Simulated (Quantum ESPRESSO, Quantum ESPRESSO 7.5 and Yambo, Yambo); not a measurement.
**PbS (Galena): one start, several treatments of the self-energy**

Wanted: the gap of PbS (Galena) under several approximations, with cost.

Program: Quantum ESPRESSO 7.5 and Yambo 5.3.0. Level of theory: PBE and many-body steps on it, plane waves. Results are calculated unless marked as measured.

The database entry behind the starting cell differs from later determinations by our own check (about 0.1 % short), so it need not match the best structure at ambient conditions.

## 1. The starting structure

Symmetry: Fm-3m, No. 225, cubic system. Conventional cell: a = 5.931 Å, b = 5.931 Å, c = 5.931 Å, α = 90.00°, β = 90.00°, γ = 90.00°. Pb has 6 S at 2.97 Å nearest. Nearest to S lie 6 Pb at 2.97 Å. Farther neighbours and most contacts between anions are not listed.

The cell and positions come from the Crystallography Open Database and are kept as given unless a step says otherwise. Spin-orbit coupling is left out unless a step names it.

## 2. Empty states on the mesh, 4×4×4 mesh, 629 bands

This step: Quantum ESPRESSO 7.5; DFT, PBE, plane waves, norm-conserving pseudopotentials.

The sums over transitions need many empty states on a uniform mesh; this step solves for them.

pw.in reads:

```
&control
  calculation = 'nscf'
  prefix = 'x'
  outdir = 'o'
  pseudo_dir = 'pseudo'
/
&system
  ibrav = 0
  nat = 2
  ntyp = 2
  ecutwfc = 76.0
  nbnd = 629
  force_symmorphic = .true.
/
&electrons
  conv_thr = 1e-9
  electron_maxstep = 80
  diago_full_acc = .true.
  diago_thr_init = 5e-6
/
ATOMIC_SPECIES
  Pb 207.2 Pb.upf
  S 32.06 S.upf
CELL_PARAMETERS angstrom
  0.0000000000 2.9657500000 2.9657500000
  2.9657500000 0.0000000000 2.9657500000
  2.9657500000 2.9657500000 0.0000000000
ATOMIC_POSITIONS crystal
  Pb 0.0000000000 0.0000000000 0.0000000000
  S 0.5000000000 0.5000000000 0.5000000000
K_POINTS automatic
  4 4 4 0 0 0
```

Run with:

```console
OMP_NUM_THREADS=1 mpirun -n 4 pw.x -nk 4 -in pw.in > pw.out
```

The program printed:

```text
Program PWSCF v.7.5 starts

     This program is part of the open-source Quantum ESPRESSO suite
     for quantum simulation of materials; please cite
         "P. Giannozzi et al., J. Phys.:Condens. Matter 21 395502 (2009);
         "P. Giannozzi et al., J. Phys.:Condens. Matter 29 465901 (2017);
         "P. Giannozzi et al., J. Chem. Phys. 152 154105 (2020);
     in publications or presentations arising from this work. More details at

     Atomic positions and unit cell read from directory:
     o/x.save/

     Message from routine setup:
[...]
63.0714  63.0714  63.9241  65.5833  66.5053  66.5053  67.3584  67.9806
     [... 67 further rows ...]
   292.6337 292.6337 292.6819 292.6819 293.1140 293.2097 293.2097 293.7943
   293.7943 294.2646 295.0124 295.0124 295.2783

          k = 0.3536 0.0000 0.0000 (  3928 PWs)   bands (ev):

     [... further k-points ...]

     highest occupied, lowest unoccupied level (ev):     9.9081   10.2763

     XML data file, pseudopotentials, collected wavefunctions

=------------------------------------------------------------------------------=
   JOB DONE.
=------------------------------------------------------------------------------=
```

It took 92 s on 4 MPI ranks of Intel Xeon Platinum 8259CL at 2.50GHz (Skylake/Cascade Lake), shared host; peak memory 1.3 GiB; 6.1 min of CPU time.

Numbers from this step:

```yaml
gap: 0.3682 eV
k_of_the_valence_top: 0, 0, -0.5
k_of_the_conduction_bottom: 0, 0, -0.5
least_direct_gap: 0.3682 eV
k_points_computed: 8
lowest_point_of_the_top_converged_band_above_the_valence_top: 285.1049 eV
```

On this mesh the gap is 0.368 eV.

The density comes from a self-consistent run that is not shown.

## 3. Conversion and set-up

This step: Yambo 5.3.0; conversion and set-up on PBE, plane waves, norm-conserving pseudopotentials.

The states are converted to the many-body program's format and the q mesh is built.

Run with:

```console
(cd o/x.save; p2y > p2y.log; mv SAVE ../..); yambo > setup.log
```

The program printed:

```text
 Yambo, version 5.3.0

 [02] CORE Variables Setup
 =========================

  [02.01] Unit cells
  ==================

  Cell kind             :  FCC
  Atoms in the cell     :  Pb  S
  number of Pb atoms    :  1
  number of S  atoms    :  1

  List of atomic masses
  Mass of Pb    :  207.2000
  Mass of S     :  32.06000

  List of atomic coordinates    : [cc]
  Pb1       :  0.000000  0.000000  0.000000  order 1
  S1       :  5.604455  5.604455  5.604455  order 2

  Alat factors          :  5.604455  5.604455  5.604455 [a.u.]
  Direct lattice volume :  352.0710 [a.u.]
[...]
==========================================

 IBZ Q-points                                      :   8
 BZ  Q-points                                      :   64

 K/Q-points units:
 rlu = crystal or reduced units; cc = cartesian coordinates; iku = interal k-units

 Q [1]          [rlu]:  0.000000  0.000000  0.000000
 Q [2]          [rlu]:  0.43103E-17  0.43103E-17  0.25000
 Q [3]          [rlu]: -0.86205E-17 -0.86205E-17 -0.50000
[...]
Q [7]          [rlu]:  0.66086E-16 -0.50000     -0.50000
 Q [8]          [rlu]:  0.250000 -0.500000 -0.250000

  [03.01] X indexes
  =================

   [03.01.01] Sigma indexes
   ========================

 [06] Game Over & Game summary
```

Hardware: 1 MPI rank.

## 4. G0W0, Godby-Needs plasmon pole

Now the one-shot GW correction: screening in the RPA, then the self-energy of the levels asked for.

This step: G0W0 on PBE, plane waves, norm-conserving pseudopotentials.

gw2.in reads:

```
HF_and_locXC
gw0
dyson
ppa
em1d
rim_cut
RandQpts= 1000000
RandGvec= 1 RL
EXXRLvcs= 76 Ry
VXCRLvcs= 304 Ry
Chimod= "HARTREE"
% BndsRnXp
 1 | 265 |
%
NGsBlkXp= 17 Ry
% LongDrXp
 1 | 1 | 1 |
%
% GbndRnge
 1 | 265 |
%
DysSolver= "n"
ExtendOut
PPAPntXp= 27.21138 eV
% QPkrange
 3 | 3 | 13 | 16 |
 1 | 1 | 13 | 16 |
%
```

Run with:

```console
OMP_NUM_THREADS=1 mpirun -n 4 yambo -F gw2.in -J gw2 -C gw2 > gw2.log
```

The program printed:

```text
 Yambo, version 5.3.0

 [02] CORE Variables Setup
 =========================

  [... cell, symmetries and grids as in the set-up ...]

  [02.05] Energies & Occupations
  ==============================

  [X] === General ===
  [X] Electronic Temperature                        :  0.000000  0.000000 [eV K]
  [X] Bosonic    Temperature                        :  0.000000  0.000000 [eV K]
  [X] Finite Temperature mode                       : no
  [X] El. density                                   :  0.53669E+24 [cm-3]
  [X] Fermi Level                                   :  9.908065 [eV]

  [X] === Gaps and Widths ===
  [X] Conduction Band Min                           :  0.368214 [eV]
  [X] Valence Band Max                              :  0.000000 [eV]
  [X] Filled Bands                                  :  14
  [X] Empty Bands                                   :    15   629
  [X] Direct Gap                                    :  0.368214 [eV]
  [X] Direct Gap localized at k                     :  3
  [X] Indirect Gap                                  :  0.368214 [eV]
  [X] Indirect Gap between kpts                     :  3  3
  [X] Last valence band width                       :  3.438853 [eV]
  [X] 1st conduction band width                     :  4.848504 [eV]

 [03] Transferred momenta grid and indexing
 ==========================================

 IBZ Q-points                                      :   8
 BZ  Q-points                                      :   64

 K/Q-points units:
 rlu = crystal or reduced units; cc = cartesian coordinates; iku = interal k-units

 Q [1]          [rlu]:  0.000000  0.000000  0.000000
 Q [2]          [rlu]:  0.43103E-17  0.43103E-17  0.25000
 Q [3]          [rlu]: -0.86205E-17 -0.86205E-17 -0.50000
 Q [4]          [rlu]: -0.33043E-16  0.25000      0.25000
 Q [5]          [rlu]: -0.18562E-16  0.25000      0.50000
 Q [6]          [rlu]: -0.86205E-17  0.25000     -0.25000
 Q [7]          [rlu]:  0.66086E-16 -0.50000     -0.50000
 Q [8]          [rlu]:  0.250000 -0.500000 -0.250000

 [04] Coloumb potential Random Integration (RIM)
 ===============================================

  [04.01] RIM initialization
  ==========================

  * Diagonal components only detected *

  8 x (sBL volume)        :  0.088068 [a.u.]
  sBZ random points       :  1000000
  Points outside the sBZ  :   7987327
  RL volume               :  0.704546 [a.u.]
  Integrated volume       :  0.705664 [a.u.]

  [04.02] RIM integrals
  =====================

  Gamma point sphere radius             :  0.080703 [a.u.]
  Points outside the sphere             :   799513
  [Int_sBZ(q=0) 1/q^2]*(Vol_sBZ)^(-1/3) =:  7.764325
                                 should be <:  7.795600

  Summary of Coulomb integrals for non-metallic bands |Q|[au] RIM/Bare

  Q [1] 0.100000E-4 0.995988 * Q [2] 0.242726 1.066424
  Q [4] 0.280276 1.065091 * Q [6] 0.396371 1.027349
  Q [5] 0.464786 1.020660 * Q [3] 0.485453 1.018022
  Q [7] 0.560553 1.014689 * Q [8] 0.626717 1.011752

 [WARNING] [Xp] User bands 1-265 break level degeneracy

 [05] Dipoles
 ============

  [05.01] Setup: observables and procedures
  =========================================

 [06] Dynamic Dielectric Matrix (PPA)
 ====================================

 [WR./gw2//ndb.pp]---------------------------------------------------------------
  Brillouin Zone Q/K grids (IBZ/BZ)                :    8   64    8   64
  RL vectors                                       :   4909 [WF]
  Coulomb cutoff potential                         : none
  Electronic Temperature                           :  0.000000 [K]
  Bosonic    Temperature                           :  0.000000 [K]
  PPA    diel. fun.  energies                      : Perdew, Burke & Ernzerhof(X)+Perdew, Burke & Ernzerhof(C)
  wavefunctions                                    : Perdew, Burke & Ernzerhof(X)+Perdew, Burke & Ernzerhof(C)
  Global Gauge                                     : length
  X matrix size                                    :   459
  X band range                                     :    1  265
  X e/h energy range                               : -1.000000 -1.000000 [eV]
  X Time ordering                                  : R
  X Hxc Kernel                                     : HARTREE
  X Drude frequency                                :  0.000000  0.000000
  X poles                                          :  100.0000 [o/o]
  RL vectors in the sum                            :   4909
  [r,Vnl] included                                 : yes
  Field direction                                  :  0.577350E-5  0.577350E-5  0.577350E-5
  BZ energy Double Grid                            : no
  BZ energy DbGd points                            : 0
  BZ Q point size factor                           : -1.000000
  X Optical Averaged directions                    : none

 [07] Local Exchange-Correlation + Non-Local Fock
 ================================================

 [VXC] Plane waves :  31283
 [EXS] Plane waves :   3943

 QP @ state[ 1 ] K range:  1  1
 QP @ state[ 1 ] b range:  13  16
 QP @ state[ 2 ] K range:  3  3
 QP @ state[ 2 ] b range:  13  16

 [xc] Functional : Perdew, Burke & Ernzerhof(X)+Perdew, Burke & Ernzerhof(C)
 [xc] LIBXC used to calculate xc functional
  PP Number of Atomic Species                      :  2
  NLCC RL compoments                               :  31283
  PP Number of Atomic Species                      :  2
  NLCC RL compoments                               :  31283

 [xc] E_xc :  -18.16916 [Ha]
      E_xc :  -36.33832 [Ry]

  Local XC kind (lXC) : Perdew, Burke & Ernzerhof(X)+Perdew, Burke & Ernzerhof(C)
  Non-Local XC kind (nlXC) : Hartree-Fock

  Corrections @ K [1] :  [eV]
 <13|nlXC|13> = -15.59522  0.73236E-17 <13|lXC|13> = -12.64450  0.000000
 <14|nlXC|14> = -15.59521  0.11818E-16 <14|lXC|14> = -12.64450  0.000000
 <15|nlXC|15> = -7.033308 -0.96758E-18 <15|lXC|15> = -12.02605  0.000000
 <16|nlXC|16> = -7.033277 -0.13481E-17 <16|lXC|16> = -12.02605  0.000000

  Corrections @ K [3] :  [eV]
 <13|nlXC|13> = -15.82663  0.13984E-16 <13|lXC|13> = -13.03233  0.18882E-15
 <14|nlXC|14> = -15.17322  0.51255E-17 <14|lXC|14> = -13.95007  0.000000
 <15|nlXC|15> = -6.682052  0.72620E-17 <15|lXC|15> = -9.983040 -0.94408E-16
 <16|nlXC|16> = -7.286844  0.26102E-18 <16|lXC|16> = -10.96201  0.94408E-16

 [08] Dyson equation: Newton solver
 ==================================

  [08.01] G0W0 (W PPA)
  ====================

  [  GW  ] Bands range     :    1  265
  [GW/PPA] G damping       :  0.100000 [eV]

  QP @ state[ 1 ] K range:  1  1
  QP @ state[ 1 ] b range:  13  16
  QP @ state[ 2 ] K range:  3  3
  QP @ state[ 2 ] b range:  13  16

   Sc/G bands                                       :    1  265
   Sc/G damping                                     :  0.100000 ev
   Sc bands terminator                              : no
   Sx RL components                                 :   3943

   QP @ state[ 1 ] K range                          :  1  1
   QP @ state[ 1 ] b range                          :  13  16
   QP @ state[ 2 ] K range                          :  3  3
   QP @ state[ 2 ] b range                          :  13  16
   GF energies kind                                 : Perdew, Burke & Ernzerhof(X)+Perdew, Burke & Ernzerhof(C)
   GF WF`s kind                                     : Perdew, Burke & Ernzerhof(X)+Perdew, Burke & Ernzerhof(C)
   Xs energies kind                                 : Perdew, Burke & Ernzerhof(X)+Perdew, Burke & Ernzerhof(C)
   Xs WF`s kind                                     : Perdew, Burke & Ernzerhof(X)+Perdew, Burke & Ernzerhof(C)

 [11] Game Over & Game summary
```

This step gave:

```yaml
g0w0_gap_on_the_points_computed: 0.6850 eV
starting_gap_on_the_mesh: 0.3682 eV
k_of_the_valence_top: 0, 0, -0.5
k_of_the_conduction_bottom: 0, 0, -0.5
least_direct_g0w0_gap_on_the_computed_points: 0.6850 eV
z_at_the_valence_top: 0.7842
z_at_the_conduction_bottom: 0.8078
```

The gap on the mesh goes from 0.37 eV to 0.68 eV, a correction of +0.32 eV.

[end of part 1 of 2]

[Paths, hosts, dates, memory and timing lines, banners, echoed tables and standing remarks are left out of the program output.]

[Logs are printed without paths, hosts, clocks, repeated set-up lines and the standing remarks that a program may print on its own settings, such as how far it seeks lower states.]

[Runs of the session that timed out or met a known fault of the program may be left out.]

[Hosts, paths, dates, database ids (printed as entryN), source tags and the programs' standing remarks are cut or masked in the printed files.]
